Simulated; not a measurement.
# Vibrations at H_i in LiBr (Fm-3m)

Which modes are local to H_i in LiBr (Fm-3m), and how do they shift with mass?

Calculated with an electronic-structure code; plane-wave PAW DFT, PBE; finite-displacement force constants among the atoms nearest to a defect, the others at rest.

### Step 1. The starting structure

The cell holds 129 atoms: 64 Li, 64 Br and 1 H. Its edges and angles: a = 15.581 Å, b = 15.581 Å, c = 15.581 Å, α = 60.0°, β = 60.0°, γ = 60.0°. It derives from LiBr (space group Fm-3m). Nearest the centre at fractional (0.312, 0.438, 0.688): Br46 at 1.22 Å, H129 at 1.37 Å, Li55 at 1.72 Å, Br54 at 2.85 Å, Br22 at 3.08 Å, Br48 at 3.08 Å, Br16 at 3.15 Å, Li53 at 3.19 Å. The cell carries charge +1.

The cell's shortest repeat is 15.6 Å.

### Step 2. Vibrational modes, charge +1

Displacing only the atoms next to the defect is far cheaper than the whole cell and serves for modes that stay there; each atom costs up to six self-consistent solves.

The 5 atoms nearest to the defect's light atom are displaced in turn, the others stay at rest.

phon.qp1/input.yaml reads:

```yaml
crystal:
  lattice:
    - [0.0, 11.01776089, 11.01776089]
    - [11.01776089, 0.0, 11.01776089]
    - [11.01776089, 11.01776089, 0.0]
  atoms:
    - { symbol: Li, position: [-0.00293267899, -0.00029799081, 0.00294402291] }
    - { symbol: Br, position: [0.1244642461, 0.12389627422, 0.12617962844] }
[... 11 atom lines left out ...]
    - { symbol: Br, position: [0.12679555341, 0.37418285613, 0.62711080607] }
[... 1 atom line left out ...]
    - { symbol: Br, position: [0.12102572873, 0.37198204632, 0.87901652378] }
    - { symbol: Li, position: [-0.00562479505, 0.49961732753, 0.00564875459] }
[... 2 atom lines left out ...]
    - { symbol: Br, position: [0.12458321929, 0.62473072876, 0.37558728561] }
[... 1 atom line left out ...]
    - { symbol: Br, position: [0.12325407891, 0.62412427899, 0.62760782687] }
    - { symbol: Li, position: [-0.00379448557, 0.5003642642, 0.75058189787] }
    - { symbol: Br, position: [0.12105511536, 0.62718530137, 0.87897774831] }
[... 5 atom lines left out ...]
    - { symbol: Br, position: [0.12691503835, 0.87094749737, 0.62717120112] }
    - { symbol: Li, position: [-0.00372753182, 0.75200032441, 0.75058738646] }
[... 6 atom lines left out ...]
    - { symbol: Br, position: [0.37446860692, 0.12874526035, 0.62555559917] }
[... 1 atom line left out ...]
    - { symbol: Br, position: [0.37291214774, 0.12803443396, 0.87326437178] }
    - { symbol: Li, position: [0.2494378704, 0.24714513185, 0.00381611063] }
[... 2 atom lines left out ...]
    - { symbol: Br, position: [0.37604733996, 0.37421653332, 0.37785667669] }
    - { symbol: Li, position: [0.24975932936, 0.24970292301, 0.50077344822] }
    - { symbol: Br, position: [0.37452267391, 0.38951980044, 0.62538881993] }
    - { symbol: Li, position: [0.23761744511, 0.23998682315, 0.76242332265] }
    - { symbol: Br, position: [0.37242279567, 0.37494511669, 0.87679033792] }
    - { symbol: Li, position: [0.24944246864, 0.49884077381, 0.00373520361] }
[... 2 atom lines left out ...]
    - { symbol: Br, position: [0.37661963238, 0.62412241672, 0.37419547066] }
    - { symbol: Li, position: [0.2438029689, 0.5057243963, 0.49482968351] }
    - { symbol: Br, position: [0.37460678413, 0.60962665137, 0.6253885642] }
    - { symbol: Li, position: [0.2213608582, 0.49967721773, 0.778563266] }
    - { symbol: Br, position: [0.37284693604, 0.62502208139, 0.87310384035] }
[... 4 atom lines left out ...]
    - { symbol: Li, position: [0.24388986818, 0.75460347631, 0.49486984902] }
[... 1 atom line left out ...]
    - { symbol: Li, position: [0.23754041118, 0.7594179076, 0.76247867066] }
[... 6 atom lines left out ...]
    - { symbol: Br, position: [0.62219959355, 0.12807960985, 0.62396713297] }
    - { symbol: Li, position: [0.49924613452, 0.00021541691, 0.75027348562] }
    - { symbol: Br, position: [0.62440480453, 0.12490783913, 0.87542716335] }
[... 3 atom lines left out ...]
    - { symbol: Br, position: [0.62800617094, 0.37204510524, 0.37202066292] }
    - { symbol: Li, position: [0.51132707041, 0.24005089328, 0.48871590022] }
    - { symbol: Br, position: [0.62581773782, 0.37493596911, 0.62337427867] }
    - { symbol: Li, position: [0.50519905562, 0.24429997811, 0.75620249843] }
[... 5 atom lines left out ...]
    - { symbol: Li, position: [0.52768935899, 0.49974890353, 0.47220396269] }
[... 1 atom line left out ...]
    - { symbol: Li, position: [0.50519119925, 0.49331011969, 0.75615733913] }
[... 41 atom lines left out ...]
    - { symbol: H, position: [0.37483873028, 0.49942882549, 0.62532048935] }
  host:
    repeats: [4, 4, 4]
    atoms:
      - { symbol: Li, position: [0.0, 0.0, 0.0] }
      - { symbol: Br, position: [0.5, 0.5, 0.5] }
total_charge: 1
basis:
  ecutwfc: 420
  xc_grid: 2
hamiltonian:
  xc: pbe
kpoints:
  mp_grid: { grid: [1, 1, 1] }
scf:
  occupations: { method: fermi_dirac, width: 0.01 }
  max_iter: 60
output: {}
checkpoint:
  read: "../qp1.relax_smeared.run"
  write: "../phon.qp1.run"
  compress: false
  write_wavefunctions: false
  write_every: 100000
phonons:
  supercell: [1, 1, 1]
  displaced_sites: [45, 53, 54, 84, 128]
```

Started as:

```sh
dft run input.yaml --threads 4 --pin off --max-ram 7536MiB --backend cpu --events-out ev --progress --plain --runs-dir out
```

Numbers of over 12 decimals in the logs are rounded to 6 here.

The program printed:

```text
[... repeated set-up lines and file paths are left out, and long positions are rounded to six places ...]
Engine: dft, x86_64-unknown-linux-gnu
Pseudopotentials: kind: paw
Pseudopotential: Li, paw, valence charge 3, recommended cutoff 420 eV (normal), Li.paw
Pseudopotential: Br, paw, valence charge 7, recommended cutoff 420 eV (normal), Br.paw
Pseudopotential: H, paw, valence charge 1, recommended cutoff 420 eV (normal), H.paw
Functional definition: PBE
  parameter kappa = 0.804
  parameter beta = 0.066725
  exchange = pbe_x(kappa = kappa, mu = beta*pi^2/3)
  correlation = pbe_c(beta = beta)
Crystal: 129 atoms, lattice volume = 2674.915 Å³
Basis set: ecut = 420 eV, 52201 PW (Γ), exchange–correlation on 216×216×216 points (8 copies of the dense FFT grid, shifted against one another)
Bands: 449, of which v1, the nominal top of the filled ones, is band 320 counted from 1 (319 counted from 0)
Symmetry: 1 space group operations
k-points: 1
Non-local potential: Li, projectors of the file, l = 0: 3, l = 1: 2, l = 2: 1
Non-local potential: Br, projectors of the file, l = 0: 2, l = 1: 2, l = 2: 2
Non-local potential: H, projectors of the file, l = 0: 2, l = 1: 1
PAW form: soft (Blöchl's): semilocal exchange-correlation on the pseudo side does not see the compensation charge
PAW one-centre angular grid: Li, 110 points (default); XC on 64 Gauss nodes
PAW one-centre angular grid: Br, 110 points (default); XC on 64 Gauss nodes
PAW one-centre angular grid: H, 110 points (default); XC on 64 Gauss nodes
Initial density: read from a saved state, or passed on in memory by an earlier SCF of this step, an earlier step, the calling program or the single point that the run made first
Initial wavefunctions: those read from a saved state, or passed on in memory by an earlier step or the calling program
Functional: x = pbe(κ = 0.804, μ = 0.219515), c = pbe(β = 0.066725)
iter 1 solved again at ethr=9.91e-12 eV; its pass at ethr=3.10e-3 eV (dr2=6.34e-8 eV) is discarded
SCF iter   1: F=—  HF=-191439.208035 eV  |F-HF|=—  |Δ(HF+E_count)|=         —  Δρ=1.27e-6  dr2=6.31e-8  ethr=9.91e-12  ⟨swp⟩=2.0  Hψ=1249  notcnv=0
preconditioner: auto → Resta (q_TF=auto, 2.150 Å⁻¹)  ε∞=2.9  [insulator: Δε(μ)=4.604 eV  Ē_g=11.765 eV  σ=0.010 eV  W_gap=1.00  n_scr=458 (ndim 8)  ℏωp=16.2 eV  f_vac=0.000  D(μ)=0.00/eV (n_scr^D=0)  ε∞_Penn≈2.9]
SCF iter   2: F=—  HF=-191439.208035 eV  |F-HF|=—  |Δ(HF+E_count)|=   1.16e-8  Δρ=6.80e-7  dr2=1.42e-8  ethr=9.86e-12  ⟨swp⟩=3.0  Hψ=704  notcnv=0
SCF iter   3: F=—  HF=-191439.208035 eV  |F-HF|=—  |Δ(HF+E_count)|=   1.37e-8  Δρ=1.99e-7  dr2=1.51e-9  ethr=2.22e-12  ⟨swp⟩=2.0  Hψ=755  notcnv=0
SCF iter   4: F=-191439.208035 eV  HF=-191439.208035 eV  |F-HF|=2.91e-11  |Δ(HF+E_count)|=   1.78e-9  Δρ=2.28e-8  dr2=2.19e-11  ethr=1.00e-12  ⟨swp⟩=4.0  Hψ=1668  notcnv=0
SCF 1 converged in 4 iterations: F = -191439.208035 eV  dr2 = 2.19e-11
[...]
SCF 2 converged in 7 iterations: F = -191439.208031 eV  dr2 = 7.77e-13
[...]
SCF 3 converged in 9 iterations: F = -191439.208028 eV  dr2 = 2.23e-12
[...]
SCF 4 converged in 7 iterations: F = -191439.208034 eV  dr2 = 6.65e-13
[...]
SCF 5 converged in 9 iterations: F = -191439.208032 eV  dr2 = 1.48e-12
[...]
SCF 6 converged in 7 iterations: F = -191439.208026 eV  dr2 = 6.66e-13
[...]
SCF 7 converged in 9 iterations: F = -191439.208032 eV  dr2 = 1.17e-12
[...]
SCF 8 converged in 7 iterations: F = -191439.208010 eV  dr2 = 8.37e-13
[...]
SCF 9 converged in 9 iterations: F = -191439.208032 eV  dr2 = 3.28e-12
[...]
SCF 10 converged in 7 iterations: F = -191439.208038 eV  dr2 = 6.74e-13
[...]
SCF 11 converged in 9 iterations: F = -191439.208020 eV  dr2 = 3.13e-12
[...]
SCF 12 converged in 7 iterations: F = -191439.208010 eV  dr2 = 8.36e-13
[...]
SCF 13 converged in 9 iterations: F = -191439.208032 eV  dr2 = 3.36e-12
[...]
SCF 14 converged in 7 iterations: F = -191439.208019 eV  dr2 = 7.74e-13
[...]
SCF 27 converged in 9 iterations: F = -191439.208032 eV  dr2 = 2.21e-12
[...]
SCF 28 converged in 7 iterations: F = -191439.208034 eV  dr2 = 6.66e-13
[...]
SCF 29 converged in 9 iterations: F = -191439.208032 eV  dr2 = 1.40e-12
[...]
SCF 30 converged in 7 iterations: F = -191439.208031 eV  dr2 = 7.79e-13
[...]
SCF 31 converged in 9 iterations: F = -191439.208027 eV  dr2 = 1.62e-12
SCF converged after 4 iterations
Free energy (F): -191439.208035 eV
Harris-Foulkes:  -191439.208035 eV  (|F-HF|=2.91e-11)
Internal energy: -191439.208035 eV  (E = F + TS)
E sigma→0 (E₀):  -191439.208035 eV
Fermi energy:    4.331270 eV
--- Per-component energies (eV) ---
  E_band       = -6557.373136
  E_kinetic    = 9966.093412
  E_local      = -20075.530652  (includes V_loc(G=0)·N_el)
  E_nonlocal   = 2374.560836
  E_hartree    = 5154.565734
  E_xc         = -17661.610969
  E_vxc        = -7573.598586  (∫ρ·V_xc dr)
  E_paw        = -145128.047964  (= ΣΔE_a)
  E_vpaw       = -1558.029157  (= ΣTr[D̂ρ^β])
  E_aug_tail   = -0.000562  (compensation charges beyond the density's cutoff)
  E_ewald      = -26069.237871
  E_smearing   = -0.000000  (= −TS)
  E_closure    = -0.000000  (closes the sum)
  E_deformation_potential = 10.533391  (in the stress; not in F)
  Σ components = -191439.208035   (vs F -191439.208035, Δ=0.00e0)
--- Forces (eV/Å), atoms counted from 1 ---
  atom   1  Li    -0.00086801     0.00034668    -0.00091619
  atom   2  Br     0.00069798    -0.00041004     0.00021603
  [... 13 atoms left out ...]
  atom  16  Br    -0.00134844    -0.00049004     0.00220953
  [... 5 atoms left out ...]
  atom  22  Br     0.00070901    -0.00021538    -0.00056804
  [... 23 atoms left out ...]
  atom  46  Br    -0.00450990     0.00347367    -0.00429192
  atom  47  Li     0.00029561    -0.00011446    -0.00036399
  atom  48  Br    -0.00044254    -0.00143321     0.00041697
  [... 4 atoms left out ...]
  atom  53  Li     0.00004293     0.00024504    -0.00006401
  atom  54  Br    -0.00055958     0.00186253     0.00010927
  atom  55  Li     0.00058145     0.00041659    -0.00135822
  [... 23 atoms left out ...]
  atom  79  Li     0.00063122    -0.00067693     0.00028233
  [... 49 atoms left out ...]
  atom 129  H      0.00618454    -0.00301616    -0.00147403
  max |Σ_I F_I| component: 2.27e-5 eV/Å
--- Band table (eV) ---
  k-point 0: bands = ["-42.4987", "-42.4985", "-42.4407", "-42.4404", [... 441 left out ...] "10.8224", "10.8231", "10.8263", "10.8388"]
--- Phonons: 30 displaced members + reference (amplitude 0.0025 Å, Σ member SCF iterations 240) ---
  symmetry images taken by strict's conditions (phonons.symmetry_images: auto; settled by no image being taken that strict refuses)
  force constants formed among 5 of 129 sites (Br 45, Br 53, Li 54, Li 84, H 128); the other 124 at rest. The modes move the named sites alone.
  the frequencies, the zero-point energy and the sums are of the block with the acoustic sum rule laid on its rows. Row sums over every site: 1.9e-4 eV/Å² at the most
  transpose residual: 2.1e-5 eV/Å²
  largest component of a force at the reference: 6.2e-3 eV/Å on a named site, 3.1e-3 eV/Å on a site at rest
  frequencies among the named sites at Γ of the cell (cm⁻¹): 46.99 70.10 72.55 74.31 75.56 152.31 157.14 200.10 248.72 256.71 269.25 280.05 645.66 773.68 928.19
  unstable modes among the named sites: 0
  frequencies as built, with no sum rule (cm⁻¹): 46.98 70.10 72.55 74.31 75.56 152.30 157.14 200.10 248.72 256.70 269.24 280.05 645.66 773.68 928.17
  zero-point energy: 0.263548 eV/cell   skipped modes (ω ≤ 0): 0
  not written: the harmonic force-constant file, the file of eigenvectors (these modes' are written with the force constants), the density of states and the dispersion, which are of every site
```

Wall time 11 min (4 threads of Intel Xeon Platinum 8259CL at 2.50GHz (Skylake/Cascade Lake), shared host); peak memory 3.8 GiB; 44 min of CPU time.

The column dr2 measures how far the density is from self-consistency, as an energy; F and HF (Harris–Foulkes) agree once it is small.

Frequencies (cm⁻¹): 47, 70, 73, 74, 76, 152, 157, 200, 249, 257, 269, 280, 646, 774, 928.

The highest modes, neighbours within 0.3 cm⁻¹ together, with the atoms that hold the largest share of the mass-weighted motion:

```csv
mode (cm⁻¹),modes,mostly on,share
928,1,H129,0.97
774,1,H129,0.99
646,1,H129,0.99
280,1,2 Li atoms,1.00
269,1,2 Li atoms,1.00
257,1,2 Li atoms,0.98
249,1,2 Li atoms,0.99
200,1,2 Br atoms,1.00
157,1,2 Li atoms,1.00
152,1,2 Li atoms,1.00
76,1,2 Br atoms,0.99
74,1,2 Br atoms,1.00
```

Displacements in the mode at 928 cm⁻¹, the longest set to 1:

```csv
atom,x,y,z
H129,0.71,0.00,0.71
Li85,0.03,0.00,0.03
Li55,0.03,0.00,0.03
```

The same force constants with one atom's mass changed (harmonic; one of equivalent atoms and modes; a selection: the three modes with most weight on each atom were tried, and rows pass where the shift fits the atom's share). 0.113 u is the muon, whose zero-point motion makes the harmonic value poor.

```csv
atom,mass (u),new mass (u),mode (cm⁻¹),with the new mass (cm⁻¹),old over new
H129,1.008,0.113,928,2735,0.339
H129,1.008,0.113,774,2293,0.337
H129,1.008,0.113,646,1919,0.337
H129,1.008,2.014,928,666,1.393
H129,1.008,2.014,774,552,1.402
H129,1.008,2.014,646,458,1.408
H129,1.008,3.016,928,553,1.679
H129,1.008,3.016,774,455,1.700
H129,1.008,3.016,646,376,1.716
Li55,6.940,6.015,249,255,0.974
```

### Step 3. Outcome

```
atoms displaced      : 5
highest modes        : 928, 774, 646, 280 cm⁻¹
highest mode lies on : H129, share 0.97
```

What this shows: The highest mode among the displaced atoms lies at 928 cm⁻¹, with a share of 0.97 on H129. More than 3 % above the host's highest zone-centre mode (321 cm⁻¹, from a linear-response run of the host's unit cell, which may be at another functional or a lower cutoff, so it is good to some per cent) lie 928 cm⁻¹ (H129), 774 cm⁻¹ (H129), 646 cm⁻¹ (H129). A mode above the host's spectrum can't spread into the crystal, and holding atoms can only lower the highest mode, so that one is local unless the host has higher modes off the zone centre. In the relaxed cell the nearest neighbours of H129 are Br46 at 1.71 Å, Br54 at 1.72 Å and Li85 at 2.38 Å. Deuterium moves the 928 cm⁻¹ mode to 666 cm⁻¹, a ratio of 1.393 against √2 = 1.414 for a hydrogen on a fixed wall. Limits: harmonic modes at zero temperature, the far atoms held, one cell of 129 atoms sampled at the zone centre, and PBE's own bond lengths, which move frequencies by a few per cent.

[Logs are printed without paths, hosts, clocks, repeated set-up lines and the standing remarks that a program may print on its own settings, such as how far it seeks lower states.]

[Hosts, paths, dates, database ids (printed as entryN), source tags and the programs' standing remarks are cut or masked in the printed files.]

[For some hosts the program warned that the k-mesh of the response run may be too coarse for force constants and the static dielectric constant; such warnings are not shown here.]
